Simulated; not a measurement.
# V_K (site 1) (+1) in a 56-atom cell of K2MoO4 (C2/m)

Wanted: the geometry of V_K (site 1) at charge +1 in K2MoO4 (C2/m), and the states that it brings. We take a cell of 56 host atoms with 1 K taken out.

Main program and level: unnamed code; plane-wave PAW DFT, PBEsol; relaxation and single points of a defect supercell at fixed charge in a uniform background.

## (1) The starting structure

The cell holds 55 atoms: 15 K, 8 Mo and 32 O. Its edges and angles: a = 9.638 Å, b = 11.282 Å, c = 13.703 Å, α = 44.1°, β = 91.4°, γ = 81.4°. It derives from K2MoO4 (space group C2/m). Nearest the centre at fractional (0.296, 0.453, 0.704): O41 at 2.65 Å, O37 at 2.75 Å, O25 at 2.75 Å, O45 at 2.75 Å, O35 at 2.91 Å, O28 at 2.91 Å, O51 at 3.20 Å, O48 at 3.20 Å. The cell carries charge +1.

Known beforehand: the electronic dielectric constant, (2.71, 2.75, 2.72), and the static one, principal values (5.40, 6.49, 13.84), from a response run on this crystal (DFPT, PBEsol) at that run's own cell.

The cell's shortest repeat is 9.6 Å.

## (2) Geometry, PBEsol

Each atom starts 0.05 Å or so off its site in a random direction: a symmetric start keeps its symmetry, and would miss off-centre moves and Jahn–Teller distortions. Forces are taken at one point at (¼, ¼, ¼). The cell holds 1 electron fewer than the neutral one, with a uniform background that keeps it neutral on the whole.

A first try with fixed occupations did not converge (60 cycles in all, 38 s). This run has a Fermi–Dirac width of 0.01 eV.

qp1.relax_smeared/input.yaml reads:

```yaml
crystal:
  lattice:
    - [-3.24276049, 6.0559037, 6.76040207]
    - [9.04886798, 0.0, 6.73828767]
    - [12.29162847, 6.0559037, -0.0221144]
  atoms:
    - { symbol: K, position: [0.13761593, 0.62723073, 0.36238407] }
    - { symbol: K, position: [0.13761593, 0.62723073, 0.86238407] }
    - { symbol: K, position: [0.63761593, 0.12723073, 0.36238407] }
    - { symbol: K, position: [0.63761593, 0.12723073, 0.86238407] }
    - { symbol: K, position: [0.36238407, 0.87276927, 0.13761593] }
    - { symbol: K, position: [0.36238407, 0.87276927, 0.63761593] }
    - { symbol: K, position: [0.86238407, 0.37276927, 0.13761593] }
    - { symbol: K, position: [0.86238407, 0.37276927, 0.63761593] }
    - { symbol: K, position: [0.20372179, 0.04731594, 0.29627821] }
    - { symbol: K, position: [0.20372179, 0.04731594, 0.79627821] }
    - { symbol: K, position: [0.70372179, 0.54731594, 0.29627821] }
    - { symbol: K, position: [0.70372179, 0.54731594, 0.79627821] }
    - { symbol: K, position: [0.29627821, 0.45268406, 0.20372179] }
    - { symbol: K, position: [0.29627821, 0.45268406, 0.70372179] }
    - { symbol: K, position: [0.79627821, 0.95268406, 0.20372179] }
    - { symbol: K, position: [0.79627821, 0.95268406, 0.70372179] }
    - { symbol: Mo, position: [0.47504714, 0.29941831, 0.02495286] }
    - { symbol: Mo, position: [0.47504714, 0.29941831, 0.52495286] }
    - { symbol: Mo, position: [0.97504714, 0.79941831, 0.02495286] }
    - { symbol: Mo, position: [0.97504714, 0.79941831, 0.52495286] }
    - { symbol: Mo, position: [0.02495286, 0.20058169, 0.47504714] }
    - { symbol: Mo, position: [0.02495286, 0.20058169, 0.97504714] }
    - { symbol: Mo, position: [0.52495286, 0.70058169, 0.47504714] }
    - { symbol: Mo, position: [0.52495286, 0.70058169, 0.97504714] }
    - { symbol: O, position: [0.41436176, 0.51096924, 0.34694589] }
    - { symbol: O, position: [0.41436176, 0.51096924, 0.84694589] }
    - { symbol: O, position: [0.91436176, 0.01096924, 0.34694589] }
    - { symbol: O, position: [0.91436176, 0.01096924, 0.84694589] }
    - { symbol: O, position: [0.34694589, 0.72772311, 0.41436176] }
    - { symbol: O, position: [0.34694589, 0.72772311, 0.91436176] }
    - { symbol: O, position: [0.84694589, 0.22772311, 0.41436176] }
    - { symbol: O, position: [0.84694589, 0.22772311, 0.91436176] }
    - { symbol: O, position: [0.08563824, 0.98903076, 0.15305411] }
    - { symbol: O, position: [0.08563824, 0.98903076, 0.65305411] }
    - { symbol: O, position: [0.58563824, 0.48903076, 0.15305411] }
    - { symbol: O, position: [0.58563824, 0.48903076, 0.65305411] }
    - { symbol: O, position: [0.15305411, 0.77227689, 0.08563824] }
    - { symbol: O, position: [0.15305411, 0.77227689, 0.58563824] }
    - { symbol: O, position: [0.65305411, 0.27227689, 0.08563824] }
    - { symbol: O, position: [0.65305411, 0.27227689, 0.58563824] }
    - { symbol: O, position: [0.13656592, 0.22467252, 0.36343408] }
    - { symbol: O, position: [0.13656592, 0.22467252, 0.86343408] }
    - { symbol: O, position: [0.63656592, 0.72467252, 0.36343408] }
    - { symbol: O, position: [0.63656592, 0.72467252, 0.86343408] }
    - { symbol: O, position: [0.36343408, 0.27532748, 0.13656592] }
    - { symbol: O, position: [0.36343408, 0.27532748, 0.63656592] }
    - { symbol: O, position: [0.86343408, 0.77532748, 0.13656592] }
    - { symbol: O, position: [0.86343408, 0.77532748, 0.63656592] }
    - { symbol: O, position: [0.47534799, 0.14239928, 0.02465201] }
    - { symbol: O, position: [0.47534799, 0.14239928, 0.52465201] }
    - { symbol: O, position: [0.97534799, 0.64239928, 0.02465201] }
    - { symbol: O, position: [0.97534799, 0.64239928, 0.52465201] }
    - { symbol: O, position: [0.02465201, 0.35760072, 0.47534799] }
    - { symbol: O, position: [0.02465201, 0.35760072, 0.97534799] }
    - { symbol: O, position: [0.52465201, 0.85760072, 0.47534799] }
    - { symbol: O, position: [0.52465201, 0.85760072, 0.97534799] }
  supercell: [1, 1, 1]
  defects: [{ vacancy: 13 }]
total_charge: 1
basis:
  ecutwfc: 420
  xc_grid: 2
hamiltonian:
  xc: pbesol
kpoints:
  mp_grid: { grid: [1, 1, 1], shift: [0.25, 0.25, 0.25] }
scf:
  occupations: { method: fermi_dirac, width: 0.01 }
  max_iter: 60
output:
  forces: true
  charged_corrections:
    epsilon: [2.71, 2.75, 2.72]
    static_epsilon: [[6.43, 0.0, -0.24], [0.0, 13.84, 0.0], [-0.24, 0.0, 5.46]]
relax:
  f_tol: 0.02
  max_steps: 80
  random_displacement: { amplitude: 0.05, seed: 2061 }
checkpoint:
  write: "../qp1.relax_smeared.run"
  compress: false
  write_wavefunctions: true
  write_every: 100000
```

The run is started by

```sh
> dft run input.yaml --threads 4 --pin off --max-ram 7536MiB --backend cpu --events-out ev --progress --plain --runs-dir out
```

Numbers of over 12 decimals in the logs are rounded to 6 here.

What it wrote:

```text
[... repeated set-up lines and file paths are left out, and long positions are rounded to six places ...]
Engine: dft, aarch64-unknown-linux-gnu
Pseudopotentials: kind: paw
Pseudopotential: K, paw, valence charge 9, recommended cutoff 420 eV (normal), K.paw
Pseudopotential: Mo, paw, valence charge 14, recommended cutoff 420 eV (normal), Mo.paw
Pseudopotential: O, paw, valence charge 6, recommended cutoff 420 eV (normal), O.paw
Functional definition: PBEsol
  exchange = pbesol_x
  correlation = pbesol_c
Crystal: 55 atoms, lattice volume = 1005.578 Å³
Basis set: ecut = 420 eV, 19613 PW (Γ), exchange–correlation on 144×160×192 points (8 copies of the dense FFT grid, shifted against one another)
Bands: 274, of which v1, the nominal top of the filled ones, is band 219 counted from 1 (218 counted from 0)
Symmetry: 1 space group operations
k-points: 1
Non-local potential: K, projectors of the file, l = 0: 3, l = 1: 2, l = 2: 2
Non-local potential: Mo, projectors of the file, l = 0: 3, l = 1: 2, l = 2: 2, l = 3: 1
Non-local potential: O, projectors of the file, l = 0: 2, l = 1: 2, l = 2: 1
PAW form: soft (Blöchl's): semilocal exchange-correlation on the pseudo side does not see the compensation charge
PAW frozen core: K, regenerated for the run's functional, and the local potential with it (the file was generated under x = pbe(κ = 0.804, μ = 0.219515), c = pbe(β = 0.066725))
PAW frozen core: Mo, regenerated for the run's functional, and the local potential with it (the file was generated under x = pbe(κ = 0.804, μ = 0.219515), c = pbe(β = 0.066725))
PAW frozen core: O, regenerated for the run's functional, and the local potential with it (the file was generated under x = pbe(κ = 0.804, μ = 0.219515), c = pbe(β = 0.066725))
PAW one-centre angular grid: K, 110 points (default); XC on 64 Gauss nodes
PAW one-centre angular grid: Mo, 590 points (default); XC on 64 Gauss nodes
PAW one-centre angular grid: O, 110 points (default); XC on 64 Gauss nodes
Initial density: superposition of atomic densities (neutral atoms scaled as one to the charged cell's electrons: chi_scale 0, normalization atom), corrected by the library's trained network
Initial wavefunctions: pseudopotential atomic-orbital guess
Functional: x = pbesol(κ = 0.804, μ = 0.123457), c = pbesol(β = 0.046)
SCF iter   1: F=—  HF=-79902.583226 eV  |F-HF|=—  |Δ(HF+E_count)|=         —  Δρ=2.40e-2  dr2=8.76e0  ethr=1.77e-3  ⟨swp⟩=6.0  Hψ=1104  notcnv=0
preconditioner: auto → LDOS  [insulator: Δε(μ)=0.054 eV  Ē_g=12.679 eV  σ=0.010 eV  W_gap=0.87  n_scr=228 (ndim 8)  ℏωp=21.7 eV  f_vac=0.131  D(μ)=23.45/eV (n_scr^D=154)  ε∞_Penn≈3.9  β→1.0]
SCF iter   2: F=—  HF=-79903.852943 eV  |F-HF|=—  |Δ(HF+E_count)|=    1.27e0  Δρ=3.36e-2  dr2=1.55e1  ethr=1.77e-3  ⟨swp⟩=3.0  Hψ=497  notcnv=0  defer=44
SCF iter   3: F=—  HF=-79902.384915 eV  |F-HF|=—  |Δ(HF+E_count)|=    1.47e0  Δρ=2.36e-2  dr2=7.73e0  ethr=1.77e-3  ⟨swp⟩=3.0  Hψ=663  notcnv=0  defer=42
SCF iter   4: F=—  HF=-79901.853981 eV  |F-HF|=—  |Δ(HF+E_count)|=   5.31e-1  Δρ=1.48e-2  dr2=3.73e0  ethr=1.76e-3  ⟨swp⟩=3.0  Hψ=660  notcnv=0  defer=44
SCF iter   5: F=—  HF=-79901.870162 eV  |F-HF|=—  |Δ(HF+E_count)|=   1.62e-2  Δρ=1.79e-2  dr2=4.87e0  ethr=8.51e-4  ⟨swp⟩=1.0  Hψ=225  notcnv=0  defer=46
SCF iter   6: F=—  HF=-79901.831205 eV  |F-HF|=—  |Δ(HF+E_count)|=   3.90e-2  Δρ=1.03e-2  dr2=1.49e0  ethr=8.51e-4  ⟨swp⟩=1.0  Hψ=225  notcnv=0  defer=46
SCF iter   7: F=—  HF=-79901.784782 eV  |F-HF|=—  |Δ(HF+E_count)|=   4.64e-2  Δρ=7.17e-3  dr2=6.88e-1  ethr=3.40e-4  ⟨swp⟩=3.0  Hψ=553  notcnv=0  defer=46
SCF iter   8: F=—  HF=-79901.778288 eV  |F-HF|=—  |Δ(HF+E_count)|=   6.49e-3  Δρ=5.72e-3  dr2=5.37e-1  ethr=1.57e-4  ⟨swp⟩=3.0  Hψ=337  notcnv=0  defer=46
SCF iter   9: F=—  HF=-79901.768040 eV  |F-HF|=—  |Δ(HF+E_count)|=   1.02e-2  Δρ=4.48e-3  dr2=3.01e-1  ethr=1.23e-4  ⟨swp⟩=3.0  Hψ=236  notcnv=0  defer=46
SCF iter  10: F=—  HF=-79901.766465 eV  |F-HF|=—  |Δ(HF+E_count)|=   1.58e-3  Δρ=3.89e-3  dr2=2.09e-1  ethr=6.88e-5  ⟨swp⟩=2.0  Hψ=321  notcnv=0  defer=49
SCF iter  11: F=—  HF=-79901.759026 eV  |F-HF|=—  |Δ(HF+E_count)|=   7.44e-3  Δρ=2.27e-3  dr2=6.65e-2  ethr=4.76e-5  ⟨swp⟩=4.0  Hψ=331  notcnv=0  defer=49
SCF iter  12: F=—  HF=-79901.758284 eV  |F-HF|=—  |Δ(HF+E_count)|=   7.42e-4  Δρ=1.76e-3  dr2=4.71e-2  ethr=1.52e-5  ⟨swp⟩=3.0  Hψ=232  notcnv=0  defer=49
SCF iter  13: F=—  HF=-79901.757109 eV  |F-HF|=—  |Δ(HF+E_count)|=   1.17e-3  Δρ=1.67e-3  dr2=2.72e-2  ethr=1.08e-5  ⟨swp⟩=4.0  Hψ=330  notcnv=0  defer=49
SCF iter  14: F=—  HF=-79901.756464 eV  |F-HF|=—  |Δ(HF+E_count)|=   6.45e-4  Δρ=1.34e-3  dr2=3.20e-2  ethr=6.21e-6  ⟨swp⟩=3.0  Hψ=231  notcnv=0  defer=49
SCF iter  15: F=—  HF=-79901.756042 eV  |F-HF|=—  |Δ(HF+E_count)|=   4.22e-4  Δρ=9.67e-4  dr2=1.66e-2  ethr=6.21e-6  ⟨swp⟩=1.0  Hψ=225  notcnv=0  defer=49
SCF iter  16: F=—  HF=-79901.755342 eV  |F-HF|=—  |Δ(HF+E_count)|=   7.00e-4  Δρ=5.63e-4  dr2=5.33e-3  ethr=3.78e-6  ⟨swp⟩=1.0  Hψ=225  notcnv=0  defer=49
SCF iter  17: F=—  HF=-79901.755422 eV  |F-HF|=—  |Δ(HF+E_count)|=   8.04e-5  Δρ=3.23e-4  dr2=1.63e-3  ethr=1.22e-6  ⟨swp⟩=1.0  Hψ=274  notcnv=0  defer=49
SCF iter  18: F=—  HF=-79901.755381 eV  |F-HF|=—  |Δ(HF+E_count)|=   4.13e-5  Δρ=2.40e-4  dr2=9.30e-4  ethr=3.72e-7  ⟨swp⟩=1.0  Hψ=225  notcnv=0  defer=49
SCF iter  19: F=—  HF=-79901.755352 eV  |F-HF|=—  |Δ(HF+E_count)|=   2.90e-5  Δρ=1.98e-4  dr2=6.17e-4  ethr=2.12e-7  ⟨swp⟩=1.0  Hψ=225  notcnv=0  defer=49
SCF iter  20: F=—  HF=-79901.755334 eV  |F-HF|=—  |Δ(HF+E_count)|=   1.83e-5  Δρ=1.58e-4  dr2=3.68e-4  ethr=1.41e-7  ⟨swp⟩=2.0  Hψ=235  notcnv=0  defer=49
SCF iter  21: F=—  HF=-79901.755315 eV  |F-HF|=—  |Δ(HF+E_count)|=   1.83e-5  Δρ=1.05e-4  dr2=1.84e-4  ethr=8.41e-8  ⟨swp⟩=2.0  Hψ=238  notcnv=0  defer=49
SCF iter  22: F=—  HF=-79901.755310 eV  |F-HF|=—  |Δ(HF+E_count)|=   5.71e-6  Δρ=6.40e-5  dr2=6.19e-5  ethr=4.20e-8  ⟨swp⟩=1.0  Hψ=225  notcnv=0  defer=49
SCF iter  23: F=—  HF=-79901.755310 eV  |F-HF|=—  |Δ(HF+E_count)|=   3.66e-7  Δρ=4.57e-5  dr2=3.50e-5  ethr=1.41e-8  ⟨swp⟩=1.0  Hψ=225  notcnv=0  defer=49
SCF iter  24: F=—  HF=-79901.755311 eV  |F-HF|=—  |Δ(HF+E_count)|=   6.29e-7  Δρ=3.55e-5  dr2=2.12e-5  ethr=7.98e-9  ⟨swp⟩=1.0  Hψ=225  notcnv=0  defer=49
SCF iter  25: F=—  HF=-79901.755310 eV  |F-HF|=—  |Δ(HF+E_count)|=   9.32e-7  Δρ=2.57e-5  dr2=1.08e-5  ethr=4.84e-9  ⟨swp⟩=2.0  Hψ=239  notcnv=0  defer=49
SCF iter  26: F=-79901.755305 eV  HF=-79901.755309 eV  |F-HF|=3.84e-6  |Δ(HF+E_count)|=   5.60e-7  Δρ=1.82e-5  dr2=4.85e-6  ethr=2.28e-9  ⟨swp⟩=3.0  Hψ=587  notcnv=0
SCF 1 converged in 26 iterations: F = -79901.755305 eV  dr2 = 4.85e-6
[...]
relax step   3: F+E_penalty+E_count = -79902.98410179 eV  Δ(F+E_penalty+E_count) = -1.459e-1 eV  max|allowed force component| = 1.861e-1 eV/Å  Δτ_max = 0.2000 Å  (15 SCF iters, dr2 threshold 3.61e-5 eV, accepted)
relax step   4: F+E_penalty+E_count = -79903.00493973 eV  Δ(F+E_penalty+E_count) = -2.084e-2 eV  max|allowed force component| = 7.232e-2 eV/Å  Δτ_max = 0.1826 Å  (16 SCF iters, dr2 threshold 2.16e-6 eV, accepted)
relax step   5: F+E_penalty+E_count = -79903.00996913 eV  Δ(F+E_penalty+E_count) = -5.029e-3 eV  max|allowed force component| = 3.988e-2 eV/Å  Δτ_max = 0.0403 Å  (19 SCF iters, accepted)
SCF iter   1: F=—  HF=-79903.011214 eV  |F-HF|=—  |Δ(HF+E_count)|=         —  Δρ=1.02e-3  dr2=1.44e-2  ethr=2.97e-5  ⟨swp⟩=5.0  Hψ=695  notcnv=0  defer=38
SCF iter   2: F=—  HF=-79903.010504 eV  |F-HF|=—  |Δ(HF+E_count)|=   7.09e-4  Δρ=4.93e-4  dr2=3.45e-3  ethr=3.30e-6  ⟨swp⟩=2.0  Hψ=360  notcnv=0  defer=38
SCF iter   3: F=—  HF=-79903.010507 eV  |F-HF|=—  |Δ(HF+E_count)|=   2.39e-6  Δρ=3.63e-4  dr2=2.54e-3  ethr=7.88e-7  ⟨swp⟩=2.0  Hψ=324  notcnv=0  defer=38
SCF iter   4: F=—  HF=-79903.010365 eV  |F-HF|=—  |Δ(HF+E_count)|=   1.42e-4  Δρ=1.99e-4  dr2=8.06e-4  ethr=5.80e-7  ⟨swp⟩=2.0  Hψ=311  notcnv=0  defer=38
SCF iter   5: F=—  HF=-79903.010363 eV  |F-HF|=—  |Δ(HF+E_count)|=   2.33e-6  Δρ=1.51e-4  dr2=3.94e-4  ethr=1.84e-7  ⟨swp⟩=2.0  Hψ=276  notcnv=0  defer=38
SCF iter   6: F=—  HF=-79903.010333 eV  |F-HF|=—  |Δ(HF+E_count)|=   2.92e-5  Δρ=7.99e-5  dr2=1.12e-4  ethr=9.00e-8  ⟨swp⟩=2.0  Hψ=275  notcnv=0  defer=38
SCF iter   7: F=—  HF=-79903.010346 eV  |F-HF|=—  |Δ(HF+E_count)|=   1.22e-5  Δρ=5.25e-5  dr2=4.57e-5  ethr=2.55e-8  ⟨swp⟩=1.0  Hψ=236  notcnv=0  defer=38
SCF iter   8: F=—  HF=-79903.010558 eV  |F-HF|=—  |Δ(HF+E_count)|=   2.13e-4  Δρ=3.51e-5  dr2=1.92e-5  ethr=1.04e-8  ⟨swp⟩=2.0  Hψ=263  notcnv=0  defer=38
SCF iter   9: F=—  HF=-79903.010557 eV  |F-HF|=—  |Δ(HF+E_count)|=   9.92e-7  Δρ=2.56e-5  dr2=1.09e-5  ethr=4.38e-9  ⟨swp⟩=2.0  Hψ=404  notcnv=0  defer=38
SCF iter  10: F=—  HF=-79903.010557 eV  |F-HF|=—  |Δ(HF+E_count)|=   5.91e-7  Δρ=1.80e-5  dr2=5.16e-6  ethr=2.49e-9  ⟨swp⟩=2.0  Hψ=265  notcnv=0  defer=38
SCF iter  11: F=—  HF=-79903.010556 eV  |F-HF|=—  |Δ(HF+E_count)|=   1.92e-7  Δρ=1.11e-5  dr2=1.91e-6  ethr=1.18e-9  ⟨swp⟩=1.0  Hψ=236  notcnv=0  defer=38
SCF iter  12: F=—  HF=-79903.010556 eV  |F-HF|=—  |Δ(HF+E_count)|=   2.93e-8  Δρ=7.41e-6  dr2=8.60e-7  ethr=4.35e-10  ⟨swp⟩=1.0  Hψ=236  notcnv=0  defer=38
SCF iter  13: F=—  HF=-79903.010556 eV  |F-HF|=—  |Δ(HF+E_count)|=   2.37e-8  Δρ=5.89e-6  dr2=5.59e-7  ethr=1.96e-10  ⟨swp⟩=2.0  Hψ=272  notcnv=0  defer=38
SCF iter  14: F=—  HF=-79903.010556 eV  |F-HF|=—  |Δ(HF+E_count)|=   3.05e-8  Δρ=4.18e-6  dr2=2.91e-7  ethr=1.28e-10  ⟨swp⟩=2.0  Hψ=269  notcnv=0  defer=38
SCF iter  15: F=—  HF=-79903.010556 eV  |F-HF|=—  |Δ(HF+E_count)|=   1.28e-8  Δρ=2.68e-6  dr2=1.15e-7  ethr=6.64e-11  ⟨swp⟩=1.0  Hψ=236  notcnv=0  defer=38
SCF iter  16: F=-79903.010556 eV  HF=-79903.010556 eV  |F-HF|=3.29e-8  |Δ(HF+E_count)|=   1.73e-9  Δρ=1.66e-6  dr2=3.98e-8  ethr=2.28e-11  ⟨swp⟩=3.0  Hψ=708  notcnv=0
SCF 6 converged in 16 iterations: F = -79903.010556 eV  dr2 = 3.98e-8
relax step   6: F+E_penalty+E_count = -79903.01055626 eV  Δ(F+E_penalty+E_count) = -5.871e-4 eV  max|allowed force component| = 9.637e-3 eV/Å  Δτ_max = 0.0123 Å  (16 SCF iters, accepted)
NSCF: frozen V_eff on 1 k-points
the band table was solved once a step of the walk had ended and its energy, with any forces and stress, was formed, with the checks that follow a solve (1015 applications of the Hamiltonian). They found nothing against the state; [...]
SCF converged after 16 iterations
Free energy (F): -79903.010556 eV
Harris-Foulkes:  -79903.010556 eV  (|F-HF|=3.29e-8)
Internal energy: -79902.980186 eV  (E = F + TS)
E sigma→0 (E₀):  -79902.995371 eV
Entropy (-TS):   -0.030370 eV (-0.552 meV/atom)
Fermi energy:    2.978983 eV
--- Per-component energies (eV) ---
  E_band       = -4317.017382
  E_kinetic    = 12869.395958
  E_local      = -36916.719787  (includes V_loc(G=0)·N_el)
  E_nonlocal   = 2890.038576
  E_hartree    = 13399.028064
  E_xc         = -5765.004625
  E_vxc        = -7235.107055  (∫ρ·V_xc dr)
  E_paw        = -41434.319872  (= ΣΔE_a)
  E_vpaw       = -2722.764006  (= ΣTr[D̂ρ^β])
  E_aug_tail   = 0.078177  (compensation charges beyond the density's cutoff)
  E_ewald      = -24949.898562
  E_core_change = 4.421885  (= ΣΔE_core)
  E_smearing   = -0.030370  (= −TS)
  E_closure    = 0.000000  (closes the sum)
  E_deformation_potential = 12.674936  (in the stress; not in F)
  Σ components = -79903.010556   (vs F -79903.010556, Δ=0.00e0)
--- Forces (eV/Å), atoms counted from 1 ---
  atom   1  K      0.00060512     0.00201638     0.00031615
  atom   2  K      0.00006212     0.00023580     0.00045409
  [... 16 atoms left out ...]
  atom  19  Mo    -0.00236218    -0.00490791     0.00292411
  [... 2 atoms left out ...]
  atom  22  Mo    -0.00003313    -0.00027256    -0.00158222
  [... 2 atoms left out ...]
  atom  25  O      0.00080786    -0.00403194     0.00155218
  [... 2 atoms left out ...]
  atom  28  O     -0.00133968     0.00003596    -0.00216809
  [... 6 atoms left out ...]
  atom  35  O      0.00095860    -0.00207310     0.00126930
  [... 1 atom left out ...]
  atom  37  O      0.00031677    -0.00003277    -0.00047005
  [... 3 atoms left out ...]
  atom  41  O     -0.00161989     0.00294339     0.00293079
  [... 3 atoms left out ...]
  atom  45  O      0.00245631    -0.00015135     0.00044916
  [... 2 atoms left out ...]
  atom  48  O      0.00012000    -0.00195788     0.00024496
  [... 2 atoms left out ...]
  atom  51  O      0.00171042    -0.00174775     0.00108978
  [... 4 atoms left out ...]
  max |Σ_I F_I| component: 8.75e-5 eV/Å
--- Charged-cell corrections in eV (Makov–Payne, q = +1.000 e, ε = [[6.430, 0.000, -0.240], [0.000, 13.840, 0.000], [-0.240, 0.000, 5.460]]) ---
  F (periodic)     = -79903.010556  (uncorrected; the corrections below are reported, never added to it)
  E_corr1          = +0.250368  (monopole, q²α_M/2ε̄L, of the cell on which ε is isotropic)
  F Makov-Payne    = -79902.760188  (F + E_corr1; no measured alignment; for a localised charge, not one spread in a band: unchecked)
  no potential alignment in this run, which stands beside a crystal: run the host's input off dft write-host-input, and read the two finished runs by dft place-levels (neither reads a slab, a wire or a sheet, whose cell leaves a vacuum)
--- Band table (eV) ---
  k-point 0: bands = ["-57.0575", "-57.0511", "-57.0115", "-57.0075", [... 266 left out ...] "11.3640", "11.6294", "11.7400", "11.7804"]
--- Relaxed structure (6 steps of the walk, 6 accepted, 0 SCFs on fresh bases) ---
  F+E_penalty+E_count = -79903.01055626 eV   max|allowed force component| = 9.637e-3 eV/Å
  atoms:
    - { symbol: K, position: [0.152475, 0.602485, 0.399842] }
    - { symbol: K, position: [0.140822, 0.619950, 0.858453] }
    [... 16 atoms left out ...]
    - { symbol: Mo, position: [0.973245, 0.802452, 0.524283] }
    [... 2 atoms left out ...]
    - { symbol: Mo, position: [0.527492, 0.703697, 0.472192] }
    [... 2 atoms left out ...]
    - { symbol: O, position: [0.421497, 0.511002, 0.851090] }
    [... 2 atoms left out ...]
    - { symbol: O, position: [0.349612, 0.738533, 0.405750] }
    [... 6 atoms left out ...]
    - { symbol: O, position: [0.598368, 0.491200, 0.645878] }
    [... 1 atom left out ...]
    - { symbol: O, position: [0.153448, 0.780624, 0.574762] }
    [... 3 atoms left out ...]
    - { symbol: O, position: [0.126505, 0.218144, 0.866553] }
    [... 3 atoms left out ...]
    - { symbol: O, position: [0.367823, 0.259907, 0.636070] }
    [... 2 atoms left out ...]
    - { symbol: O, position: [0.480630, 0.135057, 0.035145] }
    [... 2 atoms left out ...]
    - { symbol: O, position: [0.959119, 0.655841, 0.514667] }
    [... 4 atoms left out ...]
```

Run time: 1.9 min. Hardware: 4 threads of Arm Neoverse V2, shared host; peak memory 1.9 GiB; 7.4 min of CPU time.

The steps of the relaxation:

```tsv
step	energy less that of the first step (eV)	largest force component (eV/Å)
1	0.0000	3.1137
2	-1.0829	0.7602
3	-1.2288	0.1861
4	-1.2496	0.0723
5	-1.2547	0.0399
6	-1.2553	0.0096
```

The atoms that moved most (Å, from the sites as typed, ahead of the random displacement, the mean shift of all atoms taken out):

```tsv
atom	dx	dy	dz	length
K1	0.185	0.316	-0.064	0.371
K4	0.167	-0.323	-0.062	0.368
O45	-0.163	0.022	-0.071	0.180
O51	0.048	-0.160	-0.016	0.168
O49	-0.139	-0.058	0.053	0.160
O35	-0.113	0.032	0.104	0.157
K2	-0.128	-0.006	-0.025	0.130
O47	0.024	0.113	0.027	0.119
```

The largest force component ends at 0.0096 eV/Å, within the tolerance of 0.02 eV/Å. The energy fell by 1.26 eV, counted from the randomly displaced start.

Neighbours of the ideal centre at the end:

```tsv
atom	distance (Å)
O41	2.766
O37	2.769
O25	2.827
O45	2.924
O28	3.002
O35	3.048
O48	3.306
K1	3.319
K4	3.326
O51	3.368
```

(Continued in part 2 of 2.)

[Logs are printed without paths, hosts, clocks, repeated set-up lines and the standing remarks that a program may print on its own settings, such as how far it seeks lower states.]

[Hosts, paths, dates, database ids (printed as entryN), source tags and the programs' standing remarks are cut or masked in the printed files.]

[A defect's name tells the site on which it was built; relaxed atoms can leave that site.]

[For some hosts the program warned that the k-mesh of the response run may be too coarse for force constants and the static dielectric constant; such warnings are not shown here.]
